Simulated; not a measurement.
# Cost against accuracy in the optics of CdF2

How far do the settings move the optical read-outs of CdF2?

Method: DFT, PBE, plane-wave PAW, default files, scalar-relativistic, independent-particle optical response without local fields.

### Step 1. Starting point

Symmetry: Fm-3m, No. 225, cubic system. Conventional cell: a = 5.388 Å, b = 5.388 Å, c = 5.388 Å, α = 90.00°, β = 90.00°, γ = 90.00°. Nearest to Cd lie 8 F at 2.33 Å. Nearest to F lie 4 Cd at 2.33 Å. Farther neighbours and most contacts between anions are not listed.

### Step 2. Spectrum

With the density converged, the vertical transitions are summed over the zone.

input.yaml reads:

```yaml
crystal:
  lattice:
    - [0.0, 2.694, 2.694]
    - [2.694, 0.0, 2.694]
    - [2.694, 2.694, 0.0]
  atoms:
    - { symbol: Cd, position: [0.0, 0.0, 0.0] }
    - { symbol: F, position: [0.75, 0.75, 0.75] }
    - { symbol: F, position: [0.25, 0.25, 0.25] }
kpoints:
  mp_grid: { grid: [7, 7, 7] }
scf:
  occupations: { method: fixed }
hamiltonian:
  xc: pbe
  pseudopotentials: { kind: paw }
output:
  optics:
    e_range: [0, 20]
    de: 0.05
    sigma: 0.1
    nscf_kmesh: { grid: [10, 10, 10] }
    bands: auto
```

Run with:

```bash
dft run input.yaml --threads 2 --pin off --max-ram 5120MiB --backend cpu --events-out ev --progress --plain --runs-dir out
```

Numbers of over 12 decimals in the logs are rounded to 6 here.

The program printed:

```text
[...]
Crystal: 3 atoms, lattice volume = 39.104 Å³
Basis set: ecut = 420 eV, 749 PW (Γ)
Bands: 21, of which v1, the nominal top of the filled ones, is band 17 counted from 1 (16 counted from 0)
[...]
Space group: Fm-3m (ITA 225), of the structure as read, at distance tolerance 3.4e-5 Å
k-points: 20 of 343
[...]
preconditioner: auto → none  [insulator: Δε(μ)=3.159 eV  Ē_g=16.577 eV  n_scr=14 (ndim 8)  ℏωp=30.3 eV  f_vac=0.125  ε∞_Penn≈4.3]
[...]
SCF 1 converged in 8 iterations: F = -9872.135558 eV  dr2 = 1.70e-12
[...]
SCF converged after 8 iterations
Free energy (F): -9872.135558 eV
[...]
Fermi energy:    6.384815 eV
[...]
(head of the table of spectra)
# eps_inf(xx yy zz) = 2.945087 2.945087 2.945087
# eps_inf_bands = all
# eps_inf_summed_bands(xx yy zz) = 2.926167 2.926167 2.926167
# eps_inf_completed(xx yy zz) = 2.945087 2.945087 2.945087
# k_sum = mesh_cells
# eps2_relative_error = 0.0006
# eps_inf_relative_error = 0.0039
# f_sum_n_eff(xx yy zz) = 24.944784 24.944784 24.944784 of n_electrons = 34.000000
# f_sum_n_eff_momentum_only(xx yy zz) = 13.534339 13.534339 13.534339
# n_bands = 71
# n_bands_set_by = photon_energy
# valid_up_to_ev = 66.490894
# evaluated_top_ev = 168.650000
# all_electron_strengths = true
# band_completion = completed
# lanczos_steps = 4
# wanted_up_to_ev = 45.112883
# change_inside_cells = 0.0001 (estimated)
```

Wall time 31 s (2 threads of Intel Xeon Platinum 8259CL at 2.50GHz (Skylake/Cascade Lake), shared host); peak memory 0.75 GiB; 59 s of CPU time.

Numbers from this step:

* electronic dielectric constant ε∞, mean over x, y and z (by symmetry where fewer were run): 2.945
* absorption onset, first axis (α over 10⁴ cm⁻¹, or the direct gap if that lies higher): 3.852 eV
* main peak of Im epsilon, first axis: 10.28 eV
* centre of weight of the strongest loss peak in the window: 15.80 eV
* photocurrent from vertical transitions in a film 500 nm thick on a perfect mirror (two passes), AM1.5G, no front reflection, all carriers collected: 0.1167 mA/cm²
* least direct gap on the mesh: 3.598 eV
* bands summed: 71
* spectra valid up to: 66.4909 eV
* program's estimate of the k-sum error in Im epsilon: 0.06 %
* electrons in the f-sum: 24.94

The Im ε, any direction has structure finer than the step of the table below, so its rows give means over 0.5 eV, whole bins alone (the curve runs from 0 to 20 eV). Peaks (eV: height): 8.95: 1.59, 10.30: 3.28, 12.40: 3.04, 13.70: 2.92, 17.75: 1.46.

Table of Im ε, any direction by photon energy; means over each step:

photon energy (eV), Im ε, any direction and a bar:
```
      3.0       0.00 
      3.5       0.01 
      4.0       0.26 ###
      4.5       0.86 #########
      5.0       1.11 ############
      5.5       1.23 #############
      6.0       1.29 ##############
      6.5       1.32 ##############
      7.0       1.33 ###############
      7.5       1.33 ###############
      8.0       1.17 #############
      8.5       1.00 ###########
      9.0       1.37 ###############
      9.5       1.21 #############
     10.0       2.36 ##########################
     10.5       2.74 ##############################
     11.0       1.25 ##############
     11.5       0.96 ##########
     12.0       1.63 ##################
     12.5       2.36 ##########################
     13.0       1.61 ##################
     13.5       2.46 ###########################
     14.0       2.71 ##############################
     14.5       2.51 ###########################
     15.0       1.82 ####################
     15.5       1.19 #############
     16.0       1.12 ############
     16.5       1.02 ###########
     17.0       0.70 ########
     17.5       1.31 ##############
     18.0       1.11 ############
     18.5       0.93 ##########
     19.0       0.81 #########
     19.5       0.61 #######
```

### Step 3. Line width, 0.5 eV

The broadening is typed; it stands in for lifetimes and for the finite mesh, and it sets peak heights.

Edit input.yaml of step 2 so:

```diff
@@ -20,3 +20,3 @@
     de: 0.05
-    sigma: 0.1
+    sigma: 0.5
     nscf_kmesh: { grid: [10, 10, 10] }
```

The program printed:

```text
[...]
Crystal: 3 atoms, lattice volume = 39.104 Å³
Basis set: ecut = 420 eV, 749 PW (Γ)
Bands: 21, of which v1, the nominal top of the filled ones, is band 17 counted from 1 (16 counted from 0)
[...]
k-points: 20 of 343
[...]
SCF 1 converged in 8 iterations: F = -9872.135558 eV  dr2 = 1.70e-12
[...]
SCF converged after 8 iterations
Free energy (F): -9872.135558 eV
[...]
Fermi energy:    6.384815 eV
[...]
(head of the table of spectra)
# eps_inf(xx yy zz) = 2.947821 2.947821 2.947821
# eps_inf_bands = all
# eps_inf_summed_bands(xx yy zz) = 2.930301 2.930301 2.930301
# eps_inf_completed(xx yy zz) = 2.947821 2.947821 2.947821
# k_sum = mesh_cells
# eps2_relative_error = 0.0008
# eps_inf_relative_error = 0.0037
# f_sum_n_eff(xx yy zz) = 25.164754 25.164754 25.164754 of n_electrons = 34.000000
# f_sum_n_eff_momentum_only(xx yy zz) = 13.597668 13.597668 13.597668
# n_bands = 73
# n_bands_set_by = photon_energy
# valid_up_to_ev = 66.676784
# evaluated_top_ev = 172.100000
# all_electron_strengths = true
# band_completion = completed
# lanczos_steps = 5
# wanted_up_to_ev = 56.450000
# change_inside_cells = 0.0000 (estimated)
```

It took 16 s on 2 threads; peak memory 0.69 GiB.

This step gave:

- electronic dielectric constant ε∞, mean over x, y and z (by symmetry where fewer were run): 2.948
- absorption onset, first axis (α over 10⁴ cm⁻¹, or the direct gap if that lies higher): 3.645 eV
- main peak of Im epsilon, first axis: 13.96 eV
- centre of weight of the strongest loss peak in the window: 16.64 eV
- photocurrent from vertical transitions in a film 500 nm thick on a perfect mirror (two passes), AM1.5G, no front reflection, all carriers collected: 0.2267 mA/cm²
- bands summed: 73
- spectra valid up to: 66.6768 eV
- program's estimate of the k-sum error in Im epsilon: 0.08 %
- electrons in the f-sum: 25.16

The Im ε has structure finer than the step of the table below, so its rows give means over 0.5 eV, whole bins alone (the curve runs from 0 to 20 eV). Peaks (eV: height): base run 8.95: 1.59, 10.30: 3.28, 12.40: 3.04, 13.70: 2.92, 17.75: 1.46; line width, 0.5 eV 10.30: 2.49, 13.95: 2.63, 17.70: 1.20.

The runs together. The Im ε by photon energy; means over each step:

```tsv
photon energy (eV)	base run	line width, 0.5 eV
2.5	0	7.6e-5
3.0	0	0.00417
3.5	0.00910	0.0639
4.0	0.261	0.341
4.5	0.862	0.782
5.0	1.11	1.08
5.5	1.23	1.21
6.0	1.29	1.28
6.5	1.32	1.32
7.0	1.33	1.33
7.5	1.33	1.30
8.0	1.17	1.18
8.5	0.999	1.13
9.0	1.37	1.25
9.5	1.21	1.49
10.0	2.36	2.19
10.5	2.74	2.32
11.0	1.25	1.51
11.5	0.958	1.18
12.0	1.63	1.68
12.5	2.36	2.01
13.0	1.61	1.93
13.5	2.46	2.35
14.0	2.71	2.61
14.5	2.51	2.41
15.0	1.82	1.84
15.5	1.19	1.30
16.0	1.12	1.12
16.5	1.02	0.974
17.0	0.701	0.902
17.5	1.31	1.13
18.0	1.11	1.12
18.5	0.934	0.946
19.0	0.809	0.800
19.5	0.611	0.703
```

ε∞ stays at 2.95, the least direct gap stays at 3.60 eV, the onset goes from 3.85 to 3.64 eV and the main peak, at 10.3 eV before, now lies at 14.0 eV (another peak of like height takes the lead), in 53 % of the base run's time.

### Step 4. Settings drawn wide

The geometry of step 2 again, with the occupations and the smearing width changed.

A run with unusual but legal settings.

Edit input.yaml of step 3 so:

```diff
@@ -12,3 +12,3 @@
 scf:
-  occupations: { method: fixed }
+  occupations: { method: gaussian, width: 0.05 }
 hamiltonian:
@@ -20,3 +20,3 @@
     de: 0.05
-    sigma: 0.5
+    sigma: 0.1
     nscf_kmesh: { grid: [10, 10, 10] }
```

The program printed:

```text
[...]
Crystal: 3 atoms, lattice volume = 39.104 Å³
Basis set: ecut = 420 eV, 749 PW (Γ)
Bands: 21, of which v1, the nominal top of the filled ones, is band 17 counted from 1 (16 counted from 0)
[...]
k-points: 20 of 343
[...]
SCF 1 converged in 8 iterations: F = -9872.135558 eV  dr2 = 1.68e-12
[...]
SCF converged after 8 iterations
Free energy (F): -9872.135558 eV
[...]
Fermi energy:    7.965720 eV
[...]
(head of the table of spectra)
# eps_inf(xx yy zz) = 2.945087 2.945087 2.945087
# eps_inf_bands = all
# eps_inf_summed_bands(xx yy zz) = 2.926167 2.926167 2.926167
# eps_inf_completed(xx yy zz) = 2.945087 2.945087 2.945087
# k_sum = mesh_cells
# eps2_relative_error = 0.0006
# eps_inf_relative_error = 0.0039
# f_sum_n_eff(xx yy zz) = 24.944784 24.944784 24.944784 of n_electrons = 34.000000
# f_sum_n_eff_momentum_only(xx yy zz) = 13.534339 13.534339 13.534339
# n_bands = 71
# n_bands_set_by = photon_energy
# valid_up_to_ev = 66.490894
# evaluated_top_ev = 168.650000
# all_electron_strengths = true
# band_completion = completed
# lanczos_steps = 4
# wanted_up_to_ev = 45.112883
# change_inside_cells = 0.0001 (estimated)
```

It took 29 s on 2 threads; peak memory 0.75 GiB; 56 s of CPU time.

This step gave:

```
electronic dielectric constant ε∞, mean over x, y and z (by symmetry where fewer were run)                                                          : 2.945
absorption onset, first axis (α over 10⁴ cm⁻¹, or the direct gap if that lies higher)                                                               : 3.852 eV
main peak of Im epsilon, first axis                                                                                                                 : 10.28 eV
centre of weight of the strongest loss peak in the window                                                                                           : 15.80 eV
photocurrent from vertical transitions in a film 500 nm thick on a perfect mirror (two passes), AM1.5G, no front reflection, all carriers collected : 0.1167 mA/cm²
bands summed                                                                                                                                        : 71
spectra valid up to                                                                                                                                 : 66.4909 eV
program's estimate of the k-sum error in Im epsilon                                                                                                 : 0.06 %
electrons in the f-sum                                                                                                                              : 24.94
```

The Im ε has structure finer than the step of the table below, so its rows give means over 1 eV, whole bins alone (the curve runs from 0 to 20 eV). Peaks (eV: height): base run 8.9: 1.59, 10.3: 3.28, 12.4: 3.04, 13.7: 2.92, 17.8: 1.46; settings drawn wide 8.9: 1.59, 10.3: 3.28, 12.4: 3.04, 13.7: 2.92, 17.8: 1.46.

The runs together. Table of Im ε by photon energy; means over each step:

```tsv
photon energy (eV)	base run	settings drawn wide
3	2.1e-5	2.1e-5
4	0.328	0.328
5	1.09	1.09
6	1.29	1.29
7	1.33	1.33
8	1.16	1.16
9	1.23	1.23
10	2.27	2.27
11	1.45	1.45
12	1.77	1.77
13	1.82	1.82
14	2.67	2.67
15	1.85	1.85
16	1.13	1.13
17	0.866	0.866
18	1.15	1.15
19	0.802	0.802
```

ε∞ stays at 2.95, the least direct gap stays at 3.60 eV, the onset stays at 3.85 eV and the main peak stays at 10.3 eV, at about the same cost.

### Step 5. Settings drawn wide

A setting or two is moved away from the usual value to see whether the spectrum cares.

Edit input.yaml of step 4 so:

```diff
@@ -12,6 +12,6 @@
 scf:
-  occupations: { method: gaussian, width: 0.05 }
+  occupations: { method: fermi_dirac, width: 0.005 }
 hamiltonian:
   xc: pbe
-  pseudopotentials: { kind: paw }
+  pseudopotentials: { kind: nc, accuracy: standard }
 output:
```

The program printed:

```text
[...]
Crystal: 3 atoms, lattice volume = 39.104 Å³
Basis set: ecut = 1387.780699 eV, 4621 PW (Γ)
Bands: 21, of which v1, the nominal top of the filled ones, is band 17 counted from 1 (16 counted from 0)
[...]
k-points: 20 of 343
[...]
SCF 1 converged in 8 iterations: F = -6114.760776 eV  dr2 = 2.53e-8
[...]
SCF converged after 8 iterations
Free energy (F): -6114.760776 eV
[...]
Fermi energy:    8.070921 eV
[...]
(head of the table of spectra)
# eps_inf(xx yy zz) = 2.911321 2.911321 2.911321
# eps_inf_bands = all
# eps_inf_summed_bands(xx yy zz) = 2.882636 2.882636 2.882636
# eps_inf_completed(xx yy zz) = 2.911321 2.911321 2.911321
# k_sum = mesh_cells
# eps2_relative_error = 0.0007
# eps_inf_relative_error = 0.0038
# f_sum_n_eff(xx yy zz) = 24.416736 24.416736 24.416736 of n_electrons = 34.000000
# f_sum_n_eff_momentum_only(xx yy zz) = 26.462611 26.462611 26.462611
# n_bands = 71
# n_bands_set_by = photon_energy
# valid_up_to_ev = 67.260590
# evaluated_top_ev = 169.600000
# band_completion = completed
# lanczos_steps = 9
# wanted_up_to_ev = 48.650000
# change_inside_cells = 0.0001 (estimated)
```

Elapsed: 41 s, on 2 threads; peak memory 1.1 GiB; 80 s of CPU time.

Numbers from this step:

- electronic dielectric constant ε∞, mean over x, y and z (by symmetry where fewer were run): 2.911
- absorption onset, first axis (α over 10⁴ cm⁻¹, or the direct gap if that lies higher): 3.870 eV
- main peak of Im epsilon, first axis: 10.31 eV
- centre of weight of the strongest loss peak in the window: 16.68 eV
- photocurrent from vertical transitions in a film 500 nm thick on a perfect mirror (two passes), AM1.5G, no front reflection, all carriers collected: 0.1014 mA/cm²
- least direct gap on the mesh: 3.619 eV
- spectra valid up to: 67.2606 eV
- program's estimate of the k-sum error in Im epsilon: 0.07 %
- electrons in the f-sum: 24.42

The Im ε has structure finer than the step of the table below, so its rows give means over 0.5 eV, whole bins alone (the curve runs from 0 to 20 eV). Peaks (eV: height): base run 8.95: 1.59, 10.30: 3.28, 12.40: 3.04, 13.70: 2.92, 17.75: 1.46; settings drawn wide 8.95: 1.58, 10.30: 3.26, 12.45: 2.99, 13.75: 2.91, 17.75: 1.44.

The runs together. The Im ε by photon energy; means over each step:

```tsv
photon energy (eV)	base run	settings drawn wide
3.0	0	0
3.5	0.00910	0.00703
4.0	0.261	0.238
4.5	0.862	0.842
5.0	1.11	1.09
5.5	1.23	1.21
6.0	1.29	1.28
6.5	1.32	1.31
7.0	1.33	1.32
7.5	1.33	1.32
8.0	1.17	1.17
8.5	0.999	0.998
9.0	1.37	1.37
9.5	1.21	1.19
10.0	2.36	2.26
10.5	2.74	2.76
11.0	1.25	1.27
11.5	0.958	0.944
12.0	1.63	1.58
12.5	2.36	2.36
13.0	1.61	1.57
13.5	2.46	2.38
14.0	2.71	2.72
14.5	2.51	2.50
15.0	1.82	1.88
15.5	1.19	1.18
16.0	1.12	1.11
16.5	1.02	1.03
17.0	0.701	0.685
17.5	1.31	1.27
18.0	1.11	1.12
18.5	0.934	0.918
19.0	0.809	0.806
19.5	0.611	0.609
```

ε∞ goes from 2.95 to 2.91, the least direct gap goes from 3.60 to 3.62 eV, the onset goes from 3.85 to 3.87 eV and the main peak stays at 10.3 eV, at 1.3 times the base run's time.

### Step 6. Runs side by side

Times are for 2 threads of Intel Xeon Platinum 8259CL at 2.50GHz (Skylake/Cascade Lake), shared host. The series side by side:

```tsv
no.	run	main peak of Im epsilon, first axis (eV)	absorption onset, first axis (α over 10⁴ cm⁻¹, or the direct gap if that lies higher) (eV)	centre of weight of the strongest loss peak in the window (eV)	electronic dielectric constant ε∞, mean over x, y and z (by symmetry where fewer were run)	time	memory (GiB)
1	spectrum	10.28	3.852	15.80	2.945	31 s	0.75
2	line width, 0.5 eV	13.96	3.645	16.64	2.948	16 s	0.69
3	settings drawn wide	10.28	3.852	15.80	2.945	29 s	0.75
4	settings drawn wide	10.31	3.870	16.68	2.911	41 s	1.1
```

### Step 7. What came out

```json
{
  "electronic dielectric constant ε∞, mean over x, y and z (by symmetry where fewer were run) (independent particles)": "2.95",
  "absorption onset, first axis (α over 10⁴ cm⁻¹, or the direct gap if that lies higher)": "3.85 eV",
  "main peak of Im epsilon, first axis": "10.3 eV",
  "centre of weight of the strongest loss peak in the window, first axis": "15.8 eV",
  "photocurrent from vertical transitions in a film 500 nm thick on a perfect mirror (two passes), AM1.5G, no front reflection, all carriers collected": "0.117 mA/cm²"
}
```

**Reading.** ε∞ moves most in “settings drawn wide” (-1 %). It changes by under 1 % in “line width, 0.5 eV” and “settings drawn wide”. The absorption coefficient passes 10⁴ cm⁻¹ at 3.85 eV, in the ultraviolet, so the visible is passed. Excitons and phonon-assisted transitions are missing, and so are local fields; PBE gaps are as a rule too small, which pulls the onset down and ε∞ up. In the base run ε includes the program's bounded estimate of what the bands above those summed add.

[Logs are printed without paths, hosts, clocks, repeated set-up lines and the standing remarks that a program may print on its own settings, such as how far it seeks lower states.]

[Hosts, paths, dates, database ids (printed as entryN), source tags and the programs' standing remarks are cut or masked in the printed files.]
